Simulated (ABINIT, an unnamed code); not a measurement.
Two runs on MgO (Fm-3m).

The structure is cubic, space group Fm-3m (No. 225). The conventional cell has a = 4.194 Å, b = 4.194 Å, c = 4.194 Å, α = 90.00°, β = 90.00°, γ = 90.00°. Nearest to Mg lie 6 O at 2.10 Å. Nearest to O lie 6 Mg at 2.10 Å. Farther neighbours and most contacts between anions are not listed.

```cif
data_structure
_symmetry_space_group_name_H-M 'P 1'
_symmetry_Int_Tables_number 1
_cell_length_a 2.9656
_cell_length_b 2.9656
_cell_length_c 2.9656
_cell_angle_alpha 60.000
_cell_angle_beta 60.000
_cell_angle_gamma 60.000
_cell_volume 18.44
loop_
_atom_site_label
_atom_site_type_symbol
_atom_site_fract_x
_atom_site_fract_y
_atom_site_fract_z
_atom_site_occupancy
Mg1 Mg 0.00000 0.00000 0.00000 1
O2 O 0.50000 0.50000 0.50000 1
```

The cell and positions are those that the Materials Project relaxed with its own functionals (PBE, PBE+U or r2SCAN), kept fixed.

The first (ABINIT, G0W0 on PBE, norm-conserving files, 8×8×8 mesh, 144 bands, screening to 283 eV, Godby-Needs plasmon pole) moved the gap on the mesh from 4.89 eV to 7.25 eV.

Question: What gap does the second give (ABINIT, G0W0 on PBE, norm-conserving files, 8×8×8 mesh, 343 bands, screening to 435.4 eV, Godby-Needs plasmon pole)?

7.32 eV, that is +0.08 eV from the first. More bands and a higher cutoff deepen the correlation part, unequally for the two edges.

In the G0W0 run levels were corrected at 1 k point alone, so a gap called «on the mesh» is the least over those, and an edge elsewhere would be missed.

Wall times in the study that this comes from, which may hold more runs than are used here (ABINIT, PBE, MgO, 2 atoms, k-mesh 8×8×8, cutoff 38 Ha), all on 4 MPI ranks of Arm Neoverse V1, shared host:

| run | bands | screening cutoff | frequencies | wall time |
| --- | --- | --- | --- | --- |
| SCF | – | – | – | 4.7 s |
| states at fixed density | 351 | – | – | 22 s |
| screening | 144 | 10.4 Ha | plasmon pole | 8.9 min |
| G0W0 self-energy | 144 | 10.4 Ha | plasmon pole | 15 s |
| screening | 343 | 16 Ha | plasmon pole | 32 min |
| G0W0 self-energy | 343 | 16 Ha | plasmon pole | 95 s |

Each time is that of one step. Some steps read the files of earlier runs, which need not all be listed here.

[Paths, hosts, dates, memory and timing lines, banners, echoed tables and standing remarks are left out of the program output.]

[Logs are printed without paths, hosts, clocks, repeated set-up lines and the standing remarks that a program may print on its own settings, such as how far it seeks lower states.]

[Runs of the session that timed out or met a known fault of the program may be left out.]

[Hosts, paths, dates, database ids (printed as entryN), source tags and the programs' standing remarks are cut or masked in the printed files.]

[G0W0 gaps are taken among the corrected bands and points alone; a level outside them can change the order at an edge.]

[Where the unnamed code stands beside ABINIT at settings called matched, ABINIT's density can come from a denser mesh and the files from another edition; pairs whose starting gaps differed by over 0.03 eV were left out, so agreement reads better than it is.]
